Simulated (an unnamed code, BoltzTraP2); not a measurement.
# How the level of theory moves the band edges of AlN

Which level of theory is worth its cost for the band edges of AlN?

Method: DFT PBEsol, scalar-relativistic, plane waves, PAW, in the first sound run; inputs show where later runs differ, in the unnamed code.

## (1) The starting structure

Symmetry: F-43m, No. 216, cubic system. Conventional cell: a = 4.368 Å, b = 4.368 Å, c = 4.368 Å, α = 90.00°, β = 90.00°, γ = 90.00°. Al has 4 N at 1.89 Å nearest. Nearest to N lie 4 Al at 1.89 Å. Farther neighbours and most contacts between anions are not listed.

As a file:

```cif
data_structure
_symmetry_space_group_name_H-M 'P 1'
_symmetry_Int_Tables_number 1
_cell_length_a 3.0886
_cell_length_b 3.0886
_cell_length_c 3.0886
_cell_angle_alpha 60.000
_cell_angle_beta 60.000
_cell_angle_gamma 60.000
_cell_volume 20.83
loop_
_atom_site_label
_atom_site_type_symbol
_atom_site_fract_x
_atom_site_fract_y
_atom_site_fract_z
_atom_site_occupancy
Al1 Al 0.00000 0.00000 0.00000 1
N2 N 0.25000 0.25000 0.25000 1
```

## (2) Run at the given cell

The cell keeps its given size, so that the results do not carry the functional's error in volume. Symmetry or small forces leave the ions in place.

The input, input.yaml:

```yaml
crystal:
  lattice:
    - [0.0, 2.183994, 2.183994]
    - [2.183994, 0.0, 2.183994]
    - [2.183994, 2.183994, 0.0]
  atoms:
    - { symbol: Al, position: [0.0, 0.0, 0.0] }
    - { symbol: "N", position: [0.25, 0.25, 0.25] }
kpoints:
  mp_grid: { grid: [10, 10, 10] }
hamiltonian:
  xc: pbesol
scf:
  occupations: { method: gaussian, width: 0.02 }
output:
  forces: true
  stress: true
  eigenvalues: true
  populations: true
```

Launch:

```bash
dft run input.yaml --threads 4 --pin off --max-ram 9216MiB --backend cpu --events-out ev --progress --plain --runs-dir out
```

Numbers of over 12 decimals in the logs are rounded to 6 here.

Output:

```text
Engine: dft, aarch64-unknown-linux-gnu
Pseudopotentials: kind: paw
Pseudopotential: Al, paw, valence charge 3, recommended cutoff 420 eV (normal), Al.paw
Pseudopotential: N, paw, valence charge 5, recommended cutoff 420 eV (normal), N.paw
Functional definition: PBEsol
  exchange = pbesol_x
  correlation = pbesol_c
Crystal: 2 atoms, lattice volume = 20.835 Å³
[...]
k-point 1: bands = ["-7.9291", "6.0519", "6.8206", "6.8206", "11.6555", "18.9510", "19.4739", "19.4739"]
  k-point 2: bands = ["-7.5078", "4.4357", "6.6912", "6.6912", "12.7783", "18.1482", "19.3945", "19.3945"]
  k-point 46: bands = ["-5.2990", "2.7661", "3.7441", "4.2146", "12.4912", "17.6024", "19.1440", "19.4261"]
--- Löwdin populations: 2 sites ---
  site symbol       q [e]
     0     Al      1.9471
     1      N      5.9914
  spilling = 0.007692 (of n_electrons = 8.000000)
[key lines of the parts left out:]
SCF converged after 6 iterations
Free energy (F): -905.913159 eV
Fermi energy:    8.470314 eV
P = ⅓ Tr σ = 1.3493 GPa (13.493 kbar)
```

It took 0.55 s on 4 threads of Arm Neoverse V1, shared host; peak memory 0.27 GiB; 1.6 s of CPU time.

Numbers from this step:

- free energy: -905.9132 eV
- pressure: 1.349 GPa
- energy per atom: -452.9566 eV
- volume per atom: 10.42 Å³
- VBM k: 0, 0, 0
- CBM k: 0, -0.5, -0.5
- gap on the ground-state mesh: 3.196 eV
- direct gap on the ground-state mesh: 4.117 eV

At this level the gap is 3.20 eV on the k-mesh of the self-consistent run, which can miss the band edges.

## (3) Effective masses

Central differences along 13 directions give the curvature at each extremum. Two step lengths are used, which the caption names.

input.yaml, the sections that differ from step 2:

```yaml
scf:
  occupations: { method: gaussian, width: 0.01 }
  n_extra_bands: 8
output:
  eigenvalues: true
  eigenstates:
    kpoints:
      - [0.0, -0.5, -0.5]
      - [0.0, -0.497219252, -0.497219252]
      - [0.002780748, -0.5, -0.497219252]
      - [0.002780748, -0.497219252, -0.5]
      - [0.001966285, -0.498033715, -0.496067429]
      - [-0.001966285, -0.498033715, -0.5]
      - [0.001966285, -0.496067429, -0.498033715]
      - [-0.001966285, -0.5, -0.498033715]
      [... 151 more points cut here ...]
checkpoint:
  read: start.run
  write: ck
  compress: false
  write_wavefunctions: false
  write_every: 100000
# crystal, kpoints, hamiltonian: as in step 2
```

Output:

```text
Warning: checkpoint.read: basis.xc_grid differs: saved 2, current 1 (points along each axis for each point of the dense box; where the key is left out runs that use forces, runs that use the stress, dielectric runs by a finite field, finite-displacement phonons, runs of phonons.displacement_patterns under a GGA or a meta-GGA, phonons by method: dfpt, dielectric runs by the response, runs on support functions, runs on [...]
[...]
Fermi energy:    8.470321 eV
[...]
--- Band table (eV; the first three rows and the last of 47) ---
  k-point 0: bands = [-8.0770, 6.8724, 6.8724, 6.8724, 10.9893, 19.3407, 19.3407, 19.3407, ... 4 higher]
  k-point 1: bands = [-7.9291, 6.0519, 6.8206, 6.8206, 11.6555, 18.9509, 19.4739, 19.4739, ... 4 higher]
  k-point 2: bands = [-7.5078, 4.4357, 6.6913, 6.6913, 12.7783, 18.1482, 19.3945, 19.3945, ... 4 higher]
  k-point 46: bands = [-5.2990, 2.7661, 3.7441, 4.2147, 12.4912, 17.6024, 19.1440, 19.4261, ... 4 higher]
[key lines of the parts left out:]
SCF converged after 6 iterations
Free energy (F): -905.913122 eV
```

It took 1.2 s on 4 threads; peak memory 0.26 GiB.

Numbers from this step:

```yaml
free_energy: -905.9131 eV
gap: 3.196 eV
least_direct_gap_at_the_extrema: 4.117 eV
```

Principal masses from central differences at 0.008 and 0.03 1/Å; none where several bands meet, where no mass tensor could be fitted or where the gap at the point is too small for a parabola. Band extrema:

| band | point | k1 | k2 | k3 | valleys in the zone | degeneracy | E - E_VBM (eV) | direct gap there (eV) | m1 (m_e) | m2 (m_e) | m3 (m_e) | DOS mass of one valley (m_e) | conductivity mass (m_e) | non-parabolicity (1/eV) |
| --- | --- | --- | --- | --- | --- | --- | --- | --- | --- | --- | --- | --- | --- | --- |
| conduction | X | 0 | -0.5 | -0.5 | 3 | 1 | 3.196 | 4.984 | 0.318 | 0.318 | 0.521 | 0.375 | 0.366 | - |
| conduction | Γ | 0 | 0 | 0 | 1 | 1 | 4.117 | 4.117 | 0.286 | 0.286 | 0.286 | 0.286 | 0.286 | - |
| valence | Γ | 0 | 0 | 0 | 1 | 3 | 0 | 4.117 | - | - | - | - | - | - |

The refined gap is 3.196 eV, within a few meV of the value on the ground-state mesh. The valence top is threefold here, which spin–orbit coupling would split.

## (4) Self-consistent run, PBE with spin–orbit coupling

This step: DFT PBE, spin-orbit coupling, plane waves, PAW (unnamed code).

input.yaml, the sections that differ from step 3:

```yaml
hamiltonian:
  xc: pbe
  pseudopotentials: { kind: paw_fr }
scf:
  occupations: { method: gaussian, width: 0.01 }
output:
  forces: true
  stress: true
  eigenvalues: true
  populations: true
magnetization:
  noncollinear: true
  spin_orbit: true
# crystal, kpoints: as in step 3
# checkpoint: removed
```

Output:

```text
[...]
non-collinear run that drives no moment, with spin-orbit: no starting moment large enough to seed its density (crystal.atoms[].spin), no starting occupations that ask for one, no magnetisation constraint and no magnetic field, so the semilocal B_xc is pinned to zero
Crystal: 2 atoms, lattice volume = 20.835 Å³
[...]
k-point 2: bands = [... 4 lower, 6.7847, 6.7847, 6.7984, 6.7984, 12.9471, 12.9471, 18.3564, 18.3564, ... 4 higher]
  k-point 46: bands = [... 4 lower, 3.8822, 3.8845, 4.3529, 4.3631, 12.6912, 12.6919, 17.8305, 17.8326, ... 4 higher]
--- Löwdin populations: 2 sites ---
  site symbol       q [e]
     0     Al      1.9247
     1      N      6.0148
  spilling = 0.007569 (of n_electrons = 8.000000)
[key lines of the parts left out:]
SCF converged after 7 iterations
Magnetization: |M| = 0.0000 μB,  M = (+0.0000, +0.0000, +0.0000) μB
Free energy (F): -924.205704 eV
Fermi energy:    8.636725 eV
P = ⅓ Tr σ = 4.8628 GPa (48.628 kbar)
```

The job ended after 1.6 s (4 threads; peak memory 0.34 GiB).

Numbers from this step:

* free energy: -924.2057 eV
* pressure: 4.863 GPa
* energy per atom: -462.1029 eV
* gap on the ground-state mesh: 3.319 eV
* direct gap on the ground-state mesh: 4.180 eV

Between step 2 and this run (PBE spin-orbit and smearing width 0.01 eV) the value for the gap on the ground-state mesh moves from 3.20 eV to 3.32 eV.

## (5) Curvature at the band edges, PBE with spin–orbit coupling

input.yaml, the sections that differ from step 4:

```yaml
scf:
  occupations: { method: gaussian, width: 0.01 }
  n_extra_bands: 16
output:
  eigenvalues: true
  eigenstates:
    kpoints:
      - [0.0, -0.5, -0.5]
      - [0.0, -0.497219252, -0.497219252]
      - [0.002780748, -0.5, -0.497219252]
      - [0.002780748, -0.497219252, -0.5]
      - [0.001966285, -0.498033715, -0.496067429]
      - [-0.001966285, -0.498033715, -0.5]
      - [0.001966285, -0.496067429, -0.498033715]
      - [-0.001966285, -0.5, -0.498033715]
      [... 151 more points cut here ...]
checkpoint:
  read: start.run
  write: ck
  compress: false
  write_wavefunctions: false
  write_every: 100000
# crystal, kpoints, hamiltonian, magnetization: as in step 4
```

Output:

```text
[...]
Crystal: 2 atoms, lattice volume = 20.835 Å³
Basis set: ecut = 420 eV, 411 PW (Γ)
Bands: 24, of which v1, the nominal top of the filled ones, is band 8 counted from 1 (7 counted from 0)
Symmetry: 24 space group operations + 24 with time reversal
[...]
k-points: 47 of 1000 (time reversal used)
[...]
k-point 0: bands = [... 4 lower, 6.9770, 6.9770, 6.9770, 6.9770, 11.1568, 11.1568, 19.5185, 19.5185, ... 12 higher]
  k-point 1: bands = [... 4 lower, 6.9130, 6.9130, 6.9260, 6.9260, 11.8192, 11.8192, 19.1615, 19.1615, ... 12 higher]
  k-point 2: bands = [... 4 lower, 6.7848, 6.7848, 6.7985, 6.7985, 12.9471, 12.9471, 18.3564, 18.3564, ... 12 higher]
  k-point 46: bands = [... 4 lower, 3.8822, 3.8845, 4.3530, 4.3632, 12.6913, 12.6919, 17.8306, 17.8327, ... 12 higher]
[key lines of the parts left out:]
SCF converged after 2 iterations
Magnetization: |M| = 0.0000 μB,  M = (+0.0000, +0.0000, +0.0000) μB
Free energy (F): -924.205660 eV
Fermi energy:    8.636754 eV
```

The job ended after 4.4 s (4 threads; peak memory 0.32 GiB; 17 s of CPU time).

Numbers from this step:

```
energy per atom                 : -462.1028 eV
gap                             : 3.319 eV
valence splittings              : 0.0192 eV below the top, at the valence-band maximum
split-off energy at Γ           : 0.0192 eV
least direct gap at the extrema : 4.180 eV
```

Principal masses from central differences at 0.008 and 0.03 1/Å; none where several bands meet, where no mass tensor could be fitted or where the gap at the point is too small for a parabola. Band extrema:

| band | point | k1 | k2 | k3 | valleys in the zone | degeneracy | E - E_VBM (eV) | direct gap there (eV) | m1 (m_e) | m2 (m_e) | m3 (m_e) | DOS mass of one valley (m_e) | conductivity mass (m_e) | non-parabolicity (1/eV) |
| --- | --- | --- | --- | --- | --- | --- | --- | --- | --- | --- | --- | --- | --- | --- |
| conduction | X | 0 | -0.5 | -0.5 | 3 | 2 | 3.319 | 5.093 | 0.324 | 0.324 | 0.524 | 0.381 | 0.372 | - |
| conduction | Γ | 0 | 0 | 0 | 1 | 2 | 4.18 | 4.18 | 0.289 | 0.289 | 0.289 | 0.289 | 0.289 | - |
| valence | Γ | 0 | 0 | 0 | 1 | 4 | 0 | 4.18 | - | - | - | - | - | - |

The gap goes from 3.20 eV at the first level to 3.32 eV.

## (6) Ground state, BLYP

This step: DFT BLYP, scalar-relativistic, plane waves, PAW (unnamed code).

input.yaml, the sections that differ from step 5:

```yaml
hamiltonian:
  xc: blyp
scf:
  occupations: { method: gaussian, width: 0.01 }
output:
  forces: true
  stress: true
  eigenvalues: true
  populations: true
# crystal, kpoints: as in step 5
# magnetization: removed
# checkpoint: removed
```

Output:

```text
[...]
Crystal: 2 atoms, lattice volume = 20.835 Å³
Basis set: ecut = 420 eV, 411 PW (Γ), exchange–correlation on 48×48×48 points (8 copies of the dense FFT grid, shifted against one another)
Bands: 8, of which v1, the nominal top of the filled ones, is band 4 counted from 1 (3 counted from 0)
Symmetry: 24 space group operations
[...]
k-points: 47 of 1000 (time reversal used)
[...]
--- Stress (GPa, compression-positive) ---
        7.765631      -0.000000      -0.000000
        0.000000       7.765631       0.000000
       -0.000000       0.000000       7.765631
  P = ⅓ Tr σ = 7.7656 GPa (77.656 kbar)
--- Band table (eV; the first three rows and the last of 47) ---
[...]
--- Löwdin populations: 2 sites ---
  site symbol       q [e]
     0     Al      1.8920
     1      N      6.0494
  spilling = 0.007329 (of n_electrons = 8.000000)
[key lines of the parts left out:]
SCF converged after 6 iterations
Free energy (F): -929.067868 eV
Fermi energy:    9.202118 eV
```

Wall time 0.56 s (4 threads); peak memory 0.27 GiB.

This step gave:

* free energy: -929.0679 eV
* pressure: 7.766 GPa
* energy per atom: -464.5339 eV
* gap on the ground-state mesh: 3.688 eV
* direct gap on the ground-state mesh: 4.488 eV

Against step 2 (now BLYP and smearing width 0.01 eV), the gap on the ground-state mesh goes from 3.20 to 3.69 eV, the pressure goes from 1.35 GPa to 7.77 GPa and the direct gap on the ground-state mesh goes from 4.12 eV to 4.49 eV.

## (7) Curvature at the band edges, BLYP

Against step 3, at the same geometry, the functional changes.

input.yaml, the sections that differ from step 6:

```yaml
scf:
  occupations: { method: gaussian, width: 0.01 }
  n_extra_bands: 8
output:
  eigenvalues: true
  eigenstates:
    kpoints:
      - [0.0, -0.5, -0.5]
      - [0.0, -0.497219252, -0.497219252]
      - [0.002780748, -0.5, -0.497219252]
      - [0.002780748, -0.497219252, -0.5]
      - [0.001966285, -0.498033715, -0.496067429]
      - [-0.001966285, -0.498033715, -0.5]
      - [0.001966285, -0.496067429, -0.498033715]
      - [-0.001966285, -0.5, -0.498033715]
      [... 151 more points cut here ...]
checkpoint:
  read: start.run
  write: ck
  compress: false
  write_wavefunctions: false
  write_every: 100000
# crystal, kpoints, hamiltonian: as in step 6
```

Total energies of two functionals don't compare.

Output:

```text
[...]
Crystal: 2 atoms, lattice volume = 20.835 Å³
Basis set: ecut = 420 eV, 411 PW (Γ), exchange–correlation on 48×48×48 points (8 copies of the dense FFT grid, shifted against one another)
Bands: 12, of which v1, the nominal top of the filled ones, is band 4 counted from 1 (3 counted from 0)
Symmetry: 24 space group operations
[...]
k-points: 47 of 1000 (time reversal used)
[...]
Fermi energy:    9.202120 eV
[...]
--- Band table (eV; the first three rows and the last of 47) ---
  k-point 0: bands = [-7.5057, 7.3580, 7.3580, 7.3580, 11.8456, 20.0006, 20.0006, 20.0006, ... 4 higher]
  k-point 1: bands = [-7.3613, 6.5851, 7.3075, 7.3075, 12.4770, 19.6261, 20.1307, 20.1307, ... 4 higher]
  k-point 2: bands = [-6.9508, 5.0237, 7.1813, 7.1813, 13.5798, 18.8599, 20.0698, 20.0698, ... 4 higher]
  k-point 46: bands = [-4.8203, 3.3518, 4.3409, 4.8447, 13.3669, 18.3897, 19.8777, 20.0463, ... 4 higher]
[key lines of the parts left out:]
SCF converged after 2 iterations
Free energy (F): -929.067868 eV
```

It took 1.1 s on 4 threads; peak memory 0.26 GiB; 3.9 s of CPU time.

This step gave:

```
gap                             : 3.688 eV
least direct gap at the extrema : 4.488 eV
```

Principal masses from central differences at 0.008 and 0.03 1/Å; none where several bands meet, where no mass tensor could be fitted or where the gap at the point is too small for a parabola. Band extrema:

| band | point | k1 | k2 | k3 | valleys in the zone | degeneracy | E - E_VBM (eV) | direct gap there (eV) | m1 (m_e) | m2 (m_e) | m3 (m_e) | DOS mass of one valley (m_e) | conductivity mass (m_e) | non-parabolicity (1/eV) |
| --- | --- | --- | --- | --- | --- | --- | --- | --- | --- | --- | --- | --- | --- | --- |
| conduction | X | 0 | -0.5 | -0.5 | 3 | 1 | 3.688 | 5.423 | 0.343 | 0.343 | 0.537 | 0.398 | 0.39 | - |
| conduction | Γ | 0 | 0 | 0 | 1 | 1 | 4.488 | 4.488 | 0.308 | 0.308 | 0.308 | 0.308 | 0.308 | - |
| valence | Γ | 0 | 0 | 0 | 1 | 3 | 0 | 4.488 | - | - | - | - | - | - |

The gap goes from 3.20 eV at the first level to 3.69 eV.

## (8) Self-consistent run, r2SCAN

The same cell under r2SCAN, with the cutoff that its files recommend.

This step: DFT r2SCAN, scalar-relativistic, plane waves, PAW (unnamed code).

input.yaml, the sections that differ from step 7:

```yaml
hamiltonian:
  xc: r2scan
scf:
  occupations: { method: gaussian, width: 0.01 }
output:
  forces: true
  stress: true
  eigenvalues: true
  populations: true
# crystal, kpoints: as in step 7
# checkpoint: removed
```

Output:

```text
[...]
Crystal: 2 atoms, lattice volume = 20.835 Å³
Basis set: ecut = 500 eV, 531 PW (Γ), exchange–correlation on 96×96×96 points (64 copies of the dense FFT grid, shifted against one another)
Bands: 8, of which v1, the nominal top of the filled ones, is band 4 counted from 1 (3 counted from 0)
Symmetry: 24 space group operations
[...]
k-points: 47 of 1000 (time reversal used)
[...]
--- Stress (GPa, compression-positive) ---
        0.260067      -0.000000      -0.000000
        0.000000       0.260067       0.000000
       -0.000000       0.000000       0.260067
  P = ⅓ Tr σ = 0.2601 GPa (2.601 kbar)
--- Band table (eV; the first three rows and the last of 47) ---
[...]
--- Löwdin populations: 2 sites ---
  site symbol       q [e]
     0     Al      1.8726
     1      N      6.0606
  spilling = 0.008355 (of n_electrons = 8.000000)
[key lines of the parts left out:]
SCF converged after 6 iterations
Free energy (F): -928.437174 eV
Fermi energy:    8.674498 eV
```

The job ended after 0.97 s (4 threads; peak memory 0.34 GiB).

This step gave:

```yaml
free_energy: -928.4372 eV
pressure: 0.2601 GPa
energy_per_atom: -464.2186 eV
gap_on_the_ground_state_mesh: 3.942 eV
direct_gap_on_the_ground_state_mesh: 4.853 eV
```

Against step 6 (now r2SCAN and cutoff 500 eV), the gap on the ground-state mesh goes from 3.69 to 3.94 eV, the pressure goes from 7.77 GPa to 0.260 GPa and the direct gap on the ground-state mesh goes from 4.49 eV to 4.85 eV.

## (9) Effective masses, r2SCAN

The geometry of step 7 again, with the functional and the cutoff changed.

input.yaml, the sections that differ from step 8:

```yaml
scf:
  occupations: { method: gaussian, width: 0.01 }
  n_extra_bands: 8
output:
  eigenvalues: true
  eigenstates:
    kpoints:
      - [0.0, -0.5, -0.5]
      - [0.0, -0.497219252, -0.497219252]
      - [0.002780748, -0.5, -0.497219252]
      - [0.002780748, -0.497219252, -0.5]
      - [0.001966285, -0.498033715, -0.496067429]
      - [-0.001966285, -0.498033715, -0.5]
      - [0.001966285, -0.496067429, -0.498033715]
      - [-0.001966285, -0.5, -0.498033715]
      [... 151 more points cut here ...]
checkpoint:
  read: start.run
  write: ck
  compress: false
  write_wavefunctions: false
  write_every: 100000
# crystal, kpoints, hamiltonian: as in step 8
```

The cutoff isn't typed and follows the default for these files.

Output:

```text
[...]
Crystal: 2 atoms, lattice volume = 20.835 Å³
Basis set: ecut = 500 eV, 531 PW (Γ), exchange–correlation on 96×96×96 points (64 copies of the dense FFT grid, shifted against one another)
Bands: 12, of which v1, the nominal top of the filled ones, is band 4 counted from 1 (3 counted from 0)
Symmetry: 24 space group operations
[...]
k-points: 47 of 1000 (time reversal used)
[...]
Fermi energy:    8.674647 eV
[...]
--- Band table (eV; the first three rows and the last of 47) ---
  k-point 0: bands = [-9.0403, 6.7037, 6.7037, 6.7037, 11.5569, 20.2376, 20.2376, 20.2376, ... 4 higher]
  k-point 1: bands = [-8.8940, 5.9009, 6.6515, 6.6515, 12.2194, 19.8560, 20.3771, 20.3771, ... 4 higher]
  k-point 2: bands = [-8.4794, 4.2762, 6.5209, 6.5209, 13.3910, 19.0592, 20.2647, 20.2647, ... 4 higher]
  k-point 46: bands = [-6.3622, 2.6029, 3.5719, 4.0924, 13.0832, 18.4963, 20.0063, 20.4496, ... 4 higher]
[key lines of the parts left out:]
SCF converged after 2 iterations
Free energy (F): -928.437174 eV
```

Elapsed: 1.8 s, on 4 threads; peak memory 0.31 GiB; 6.3 s of CPU time.

This step gave:

| Quantity | Value |
| --- | --- |
| gap | 3.942 eV |
| least direct gap at the extrema | 4.853 eV |

Principal masses from central differences at 0.008 and 0.03 1/Å; none where several bands meet, where no mass tensor could be fitted or where the gap at the point is too small for a parabola. Band extrema:

| band | point | k1 | k2 | k3 | valleys in the zone | degeneracy | E - E_VBM (eV) | direct gap there (eV) | m1 (m_e) | m2 (m_e) | m3 (m_e) | DOS mass of one valley (m_e) | conductivity mass (m_e) | non-parabolicity (1/eV) |
| --- | --- | --- | --- | --- | --- | --- | --- | --- | --- | --- | --- | --- | --- | --- |
| conduction | X | 0 | -0.5 | -0.5 | 3 | 1 | 3.942 | 5.753 | 0.328 | 0.328 | 0.512 | 0.381 | 0.373 | - |
| conduction | Γ | 0 | 0 | 0 | 1 | 1 | 4.853 | 4.853 | 0.296 | 0.296 | 0.296 | 0.296 | 0.296 | - |
| valence | Γ | 0 | 0 | 0 | 1 | 3 | 0 | 4.853 | - | - | - | - | - | - |

The gap goes from 3.20 eV at the first level to 3.94 eV.

(Continued in part 2 of 2.)

[Launcher and loader lines and one remark on files are left out of these logs.]

[Logs are printed without paths, hosts, clocks, repeated set-up lines and the standing remarks that a program may print on its own settings, such as how far it seeks lower states.]

[Hosts, paths, dates, database ids (printed as entryN), source tags and the programs' standing remarks are cut or masked in the printed files.]
